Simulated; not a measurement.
# Monolayer T-CdI2: surface electronic structure, part 3 of 4

Wanted: the bands by layer, the work function or ionisation potential, and valence spectra of monolayer T-CdI2.

DFT, PBEsol, plane-wave PAW, default files, scalar-relativistic (the session's first sound run).

So far, gap on the k-mesh (eV): step 2 (the crystal that the slab is cut from) 2.24.

## Step 4: Bands by layer (continued)

This run's widths, added to any smearing of the DOS itself: Gaussian 0.1 eV, Lorentzian 0.2 eV plus 0.08 an eV of depth. The intensity by binding energy, zero at the valence-band maximum; values in % of the maximum within 13 eV:

```
binding energy (eV)  21.2 eV  40.8 eV  60 eV  1486.7 eV  5950 eV
               -1.0     2.49    0.395  0.346      0.868     2.58
               -0.5     6.12    0.655  0.533       1.78     5.81
                0.0     49.8     3.51   2.51       12.4     44.1
                0.5     98.9     6.40   4.41       24.1     87.1
                1.0     39.6     2.55   1.75       9.74     35.3
                1.5     55.3     3.31   2.20       13.4     49.2
                2.0     38.5     2.65   1.87       9.72     34.9
                2.5     32.3     2.45   1.80       8.48     30.1
                3.0     17.9     1.92   1.59       5.81     20.4
                3.5     20.6     2.44   2.09       7.57     27.5
                4.0     9.70     2.18   2.01       4.58     13.9
                4.5     2.88     2.35   2.30       3.08     5.90
                5.0     1.47     3.31   3.29       3.71     5.29
                5.5    0.939     5.31   5.29       5.59     6.75
                6.0    0.666     9.98   9.97       10.2     11.2
                6.5        -     24.5   24.5       24.7     25.5
                7.0        -     76.8   76.8       76.9     77.3
                7.5        -     78.0   78.0       78.1     78.4
                8.0        -     25.4   25.4       25.6     26.8
                8.5        -     10.3   10.3       10.7     12.5
                9.0        -     5.42   5.44       6.00     8.70
                9.5        -     3.38   3.42       4.26     8.43
               10.0        -     2.38   2.45       3.89     11.1
               10.5        -     1.96   2.10       5.04     19.8
               11.0        -     2.06   2.40       9.18     43.3
               11.5        -     2.02   2.48       11.5     57.2
               12.0        -     1.30   1.55       6.62     32.1
               12.5        -    0.860  0.972       3.26     14.8
               13.0        -    0.641  0.698       1.88     7.83
               13.5        -    0.512  0.545       1.26     4.82
```

Maxima picked by a test of local sharpness, so broad peaks and shoulders can be missing; peaks within 0.45 eV of a curve's cut are left out. Valence peaks, by row:

```
photon energy (eV)  binding energy (eV)  height (% of the maximum within 13 eV)  main shell  its share (%)
              21.2                3.521                                   20.64        I 5p          98.83
              21.2                2.471                                   32.84        I 5p           99.2
              21.2                1.821                                    46.5        I 5p          99.22
              21.2                1.371                                   62.11        I 5p          99.35
              21.2               0.4709                                     100        I 5p          98.84
              40.8                7.271                                     100       Cd 4d          99.86
              40.8               0.4709                                   6.502        I 5p           68.6
                60                7.271                                     100       Cd 4d          99.89
                60               0.4709                                   4.489        I 5p          54.48
              1487                11.37                                   12.01        I 5s          84.35
              1487                7.271                                     100       Cd 4d          98.87
              1487                3.571                                   7.634        I 5p          60.11
              1487                2.471                                   8.595        I 5p          85.54
              1487                1.371                                   14.96        I 5p          93.07
              1487               0.4709                                   24.43        I 5p          91.27
              5950                11.37                                   59.26        I 5s           95.8
              5950                7.271                                     100       Cd 4d          94.69
              5950                3.521                                   27.62        I 5p          63.98
              5950                2.471                                   30.52        I 5p          92.41
              5950                1.821                                   41.78        I 5p          95.57
              5950                1.371                                   55.15        I 5p          96.81
              5950               0.4709                                   88.05        I 5p          97.15
```

From the valence-band maximum. The planar mean, electrostatic potential by z:

```
z (Å)  planar mean, electrostatic potential (eV)
  0.0                                       6.42
  0.5                                       6.42
  1.0                                       6.42
  1.5                                       6.42
  2.0                                       6.42
  2.5                                       6.42
  3.0                                       6.42
  3.5                                       6.42
  4.0                                       6.41
  4.5                                       6.41
  5.0                                       6.39
  5.5                                       6.30
  6.0                                       5.90
  6.5                                       4.12
  7.0                                      0.524
  7.5                                      0.343
  8.0                                     -0.925
  8.5                                      -1.22
  9.0                                      -2.04
  9.5                                      -1.89
 10.0                                      -1.24
 10.5                                     -0.766
 11.0                                      0.326
 11.5                                      0.731
 12.0                                       4.49
 12.5                                       5.99
 13.0                                       6.32
 13.5                                       6.39
 14.0                                       6.41
 14.5                                       6.41
 15.0                                       6.41
 15.5                                       6.42
 16.0                                       6.42
 16.5                                       6.42
 17.0                                       6.42
 17.5                                       6.42
 18.0                                       6.42
```

Sums over each group's atoms; left-over states aren't shared out by site. Site centres, by row:

```
  group  element  shell  occupied states  centre of occupied part (eV)  centre up to the window's top (eV)
layer 1        I     5s            1.974                         -11.1                              -10.92
layer 1        I     5p            5.486                        -1.471                              -1.059
layer 2       Cd     5s           0.8339                        -4.714                             -0.1871
layer 2       Cd     4d            9.992                        -7.194                               -7.19
layer 3        I     5s            1.974                         -11.1                              -10.92
layer 3        I     5p            5.486                         -1.47                              -1.058
```

The spectra weight each projected shell by its atomic cross section (Dirac–Hartree–Slater) and angular factor, for unpolarised light with the analyser at 54.7° from the beam. Broadening, on top of any smearing of the DOS itself: a Gaussian of 0.1 eV and a Lorentzian of 0.2 eV plus 0.08 times the binding energy (full widths), Fermi edge at 77 K. Each atom is damped by exp[−depth/(λ cos θ)], θ = 30° from the normal, λ from the universal curve. Curves are cut 10 eV under the photon energy, above any shell that the free atom's threshold puts out of reach, or at the lower edge of the window: 6.1 eV at 21.2 eV, 13.8 eV at 40.8 eV, 13.8 eV at 60 eV, 13.8 eV at 1486.7 eV and 13.8 eV at 5950 eV. A star in tables and legends marks shells that hold the states left over by the projection (0.9 % of the filled ones), a stand-in for orbitals that the files don't project on. Dipole terms alone, which is rough above 3 keV; no background, satellites or final-state effects.

Share of each shell in the spectrum's area (%), by photon energy:

```
shell  21.2 eV  40.8 eV  60 eV  1486.7 eV  5950 eV
 I 5s      0.0      0.6    1.2        9.9     26.6
 I 5p     99.0      6.0    3.4       21.9     40.3
Cd 5s      0.0      0.1    0.1        0.8      2.1
Cd 4d      0.8     93.3   95.3       67.3     30.9
```

Cross sections used, in Mb an electron:

```
shell  21.2 eV  40.8 eV  60 eV  1486.7 eV  5950 eV
 I 5s        -    0.050  0.063     9.6e-4   7.1e-5
 I 5p      1.9     0.19  0.062     7.5e-4   3.8e-5
Cd 5s   0.0084    0.029  0.029     3.6e-4   2.6e-5
Cd 4d     0.96      3.6    2.1     0.0026   3.2e-5
```

Regions along c: top from 10.5 to 14.9 Å, middle from 8.4 to 10.1 Å.

States with weight above 0.08 nearest the zero at K of the zone, within the window kept, -3.8 to 6.5 eV (levels that the program groups as degenerate share a row):

```
E (eV)  weight, total  weight, top  weight, middle
 -3.71           1.00         0.21            0.37
 -2.31           1.00         0.39            0.29
 -2.31           1.00         0.16            0.29
 -1.95           1.00         0.35            0.10
 -0.48           1.00         0.28            0.22
 -0.48           1.00         0.35            0.22
  3.27           1.00         0.27            0.37
  6.33           1.00         0.17            0.41
  6.33           1.00         0.32            0.41
```

States with weight above 0.08 nearest the zero at Γ of the zone, within the window kept, -3.8 to 6.5 eV (levels that the program groups as degenerate share a row):

```
E (eV)  weight, total  weight, top  weight, middle
 -3.18           1.00         0.24            0.42
 -0.68           1.00         0.29            0.24
 -0.31           2.00         0.69            0.24
 -0.01           2.00         0.68            0.28
  2.88           1.00         0.22            0.35
  4.38           1.00         0.27            0.23
  6.07           1.00         0.25            0.05
  6.14           1.00         0.35            0.05
  6.18           2.00         0.33            0.97
```

States with weight above 0.08 nearest the zero at M of the zone, within the window kept, -3.8 to 6.5 eV (levels that the program groups as degenerate share a row):

```
E (eV)  weight, total  weight, top  weight, middle
 -3.81           1.00         0.22            0.36
 -2.84           1.00         0.30            0.22
 -1.41           1.00         0.30            0.27
 -1.39           1.00         0.30            0.20
 -0.35           1.00         0.29            0.28
 -0.15           1.00         0.37            0.10
  2.54           1.00         0.24            0.39
  5.12           1.00         0.28            0.24
  6.39           1.00         0.30            0.27
```

The largest force component on a free atom is 0.032 eV/Å, a little over the usual target of 0.03 eV/Å.

## Step 5: With spin–orbit coupling

This step: DFT, PBEsol, plane-wave PAW, default files, with spin-orbit coupling.

Spin–orbit coupling splits and shifts levels of heavy atoms, so the bands are solved again with spinors.

Input file input.yaml:

```yaml
crystal:
  lattice:
    - [4.2887031756, 0.0, 0.0]
    - [-2.1443515878, 3.7141258994, 0.0]
    - [0.0, 0.0, 18.4365180971]
  atoms:
    - { symbol: I, position: [0.3333333333, 0.6666666667, 0.5903658056] }
    - { symbol: Cd, position: [0.6666666667, 0.3333333333, 0.5000395242] }
    - { symbol: I, position: [0.0, 0.0, 0.4096832002] }
kpoints:
  mp_grid: { grid: [6, 6, 1] }
  band_path:
    path:
      - [0.3333333333333, 0.3333333333333, 0.0]
      - [0.0, 0.0, 0.0]
      - [0.5, 0.0, 0.0]
      - [0.3333333333333, 0.3333333333333, 0.0]
    npoints: 20
scf:
  occupations: { method: fermi_dirac, width: 0.02 }
  n_extra_bands: 16
hamiltonian:
  xc: pbesol
  pseudopotentials: { kind: paw_fr }
output:
  forces: true
  write_potential: true
  volumetric_format: []
  fatbands: true
magnetization:
  noncollinear: true
  spin_orbit: true
```

The run is started by

```
> dft run input.yaml --threads 2 --pin off --max-ram 4096MiB --backend cpu --events-out ev --progress --plain --runs-dir out
```

Numbers of over 12 decimals in the logs are rounded to 6 here.

What it wrote:

```text
[...]
non-collinear run that drives no moment, with spin-orbit: no starting moment large enough to seed its density (crystal.atoms[].spin), no starting occupations that ask for one, no magnetisation constraint and no magnetic field, so the semilocal B_xc is pinned to zero
Crystal: 3 atoms, lattice volume = 293.671 Å³
Basis set: ecut = 420 eV, 5707 PW (Γ), exchange–correlation on 60×60×250 points (8 copies of the dense FFT grid, shifted against one another)
Bands: 70, of which v1, the nominal top of the filled ones, is band 54 counted from 1 (53 counted from 0)
Symmetry: 6 space group operations + 6 with time reversal
[...]
k-points: 7 of 36 (time reversal used)
Projection manifold: j_resolved (fully-relativistic pseudo-atomic orbitals)
[...]
SCF iter   1: F=—  HF=-23059.218170 eV  |F-HF|=—  |Δ(HF+E_count)|=         —  Δρ=1.18e-2  dr2=1.02e0  dr2_m=0.00e0 (ungated)  ethr=1.95e-3  |M|=0.00e0 ∫|m|=0.00e0 μB  |m|>n=0.0e0 m-floor=0.0e0 τ_xc=0.0e0  β_m=0.30  ⟨swp⟩=3.7  Hψ=3563  notcnv=0
[...]
spin=Noncollinear: Resta preconditioning applied to the charge; magnetization (m_x, m_y, m_z) channels mix plain (no charge-response kernel on spin).
SCF iter   2: F=—  HF=-23058.960704 eV  |F-HF|=—  |Δ(HF+E_count)|=   2.57e-1  Δρ=7.11e-3  dr2=2.57e-1  dr2_m=0.00e0 (ungated)  ethr=1.89e-3  |M|=0.00e0 ∫|m|=0.00e0 μB  |m|>n=0.0e0 m-floor=0.0e0 τ_xc=0.0e0  β_m=0.44  ⟨swp⟩=3.1  Hψ=724  notcnv=0
[...]
SCF iter   8: F=-23058.883209 eV  HF=-23058.883209 eV  |F-HF|=4.39e-8  |Δ(HF+E_count)|=   1.06e-7  Δρ=1.97e-6  dr2=6.05e-8  dr2_m=0.00e0 (ungated)  ethr=1.85e-10  |M|=0.00e0 ∫|m|=0.00e0 μB  |m|>n=0.0e0 m-floor=0.0e0 τ_xc=0.0e0  ⟨swp⟩=20.1  Hψ=4283  notcnv=0
SCF 1 converged in 8 iterations: F = -23058.883209 eV  dr2 = 6.05e-8
[...]
WARN: The output density's exchange-correlation potential varies sharply where the density is thin. Do not read a vacuum level from v_tot or v_xc, or from such a field of the output density. On a cell that repeats whose density bears no net charge and no dipole along the vacuum's axis use v_es (v_loc + v_h of the components); under efield.dipole_correction with no amplitude use v_es + v_field, which holds any externa [...]
SCF converged after 8 iterations
Magnetization: |M| = 0.0000 μB,  M = (+0.0000, +0.0000, +0.0000) μB
Absolute magnetization: 0.0000 μB (∫|m|)
  site 0: m = (+0.0000, +0.0000, +0.0000) μB, |m| = 0.0000 μB  (R = 1.23 Å)
  site 1: m = (+0.0000, +0.0000, +0.0000) μB, |m| = 0.0000 μB  (R = 1.23 Å)
  site 2: m = (+0.0000, +0.0000, +0.0000) μB, |m| = 0.0000 μB  (R = 1.23 Å)
Free energy (F): -23058.883209 eV
[...]
Internal energy: -23058.883209 eV  (E = F + TS)
E sigma→0 (E₀):  -23058.883209 eV
Fermi energy:    -0.447845 eV
[...]
--- Forces (eV/Å), atoms counted from 1 ---
  atom   1  I      0.00000000     0.00000000     0.04492108
  atom   2  Cd     0.00000000    -0.00000000    -0.00175945
  atom   3  I      0.00000000    -0.00000000    -0.04315576
  max |Σ_I F_I| component: 5.87e-6 eV/Å
--- Band table (eV; the first three rows and the last of 7) ---
  k-point 0: bands = [... 50 lower, -1.8325, -1.8325, -1.5544, -1.5544, 1.0202, 1.0202, 2.4946, 2.4946, ... 12 higher]
  k-point 1: bands = [... 50 lower, -2.2261, -2.2258, -1.7550, -1.7549, 1.5176, 1.5176, 3.1604, 3.1605, ... 12 higher]
  k-point 2: bands = [... 50 lower, -2.4467, -2.4467, -1.7848, -1.7848, 1.0629, 1.0629, 3.3200, 3.3200, ... 12 higher]
  k-point 6: bands = [... 50 lower, -2.4132, -2.4124, -2.2373, -2.2370, 1.3916, 1.3916, 4.4153, 4.4159, ... 12 higher]
```

Run time: 3.5 min. Hardware: 2 threads of Intel Xeon Platinum 8375C at 2.90GHz (Ice Lake), shared host; peak memory 1.7 GiB.

Numbers from this step:

```
free energy                                                         : -23058.8832 eV
Fermi energy                                                        : -0.4478 eV
gap on the k-mesh                                                   : 2.235 eV
gap on the path                                                     : 2.235 eV
least direct gap on the path                                        : 2.477 eV
valence top on path                                                 : 0 eV
ionisation potential, upper face                                    : 6.076 eV
upper vacuum level less the lowest empty level (Kohn–Sham affinity) : 3.841 eV
ionisation potential, lower face                                    : 6.076 eV
```

The electronic bands at the labelled points (eV, zero at the valence-band maximum; v1 is the highest filled band, c1 the lowest empty one):

```
  point     v4     v3     v2     v1    c1    c2
      K  -0.86  -0.86  -0.68  -0.68  2.95  2.95
halfway  -0.78  -0.78  -0.42  -0.42  3.10  3.10
      Γ  -0.28  -0.28   0.00   0.00  2.58  2.58
halfway  -0.84  -0.84  -0.22  -0.22  2.96  2.96
      M  -0.96  -0.96  -0.24  -0.24  2.23  2.23
halfway  -0.93  -0.93  -0.49  -0.49  2.69  2.69
      K  -0.86  -0.86  -0.68  -0.68  2.95  2.95
```

Side by side:

```
                                                                quantity  this run  base run  difference
                                   ionisation potential, upper face (eV)    6.0756    6.4155      -0.340
upper vacuum level less the lowest empty level (Kohn–Sham affinity) (eV)    3.8406    3.8744     -0.0338
                                                  gap on the k-mesh (eV)    2.2351    2.5411      -0.306
```

One result that differs is the gap on the k-mesh, 2.24 eV against 2.54 eV.

[end of part 3 of 4]

[Logs are printed without paths, hosts, clocks, repeated set-up lines and the standing remarks that a program may print on its own settings, such as how far it seeks lower states.]

[Hosts, paths, dates, database ids (printed as entryN), source tags and the programs' standing remarks are cut or masked in the printed files.]

[Maps of the electrostatic potential energy from the program leave out the sawtooth potential of an applied field or a dipole correction, so their vacuum need not be flat; work functions include it.]
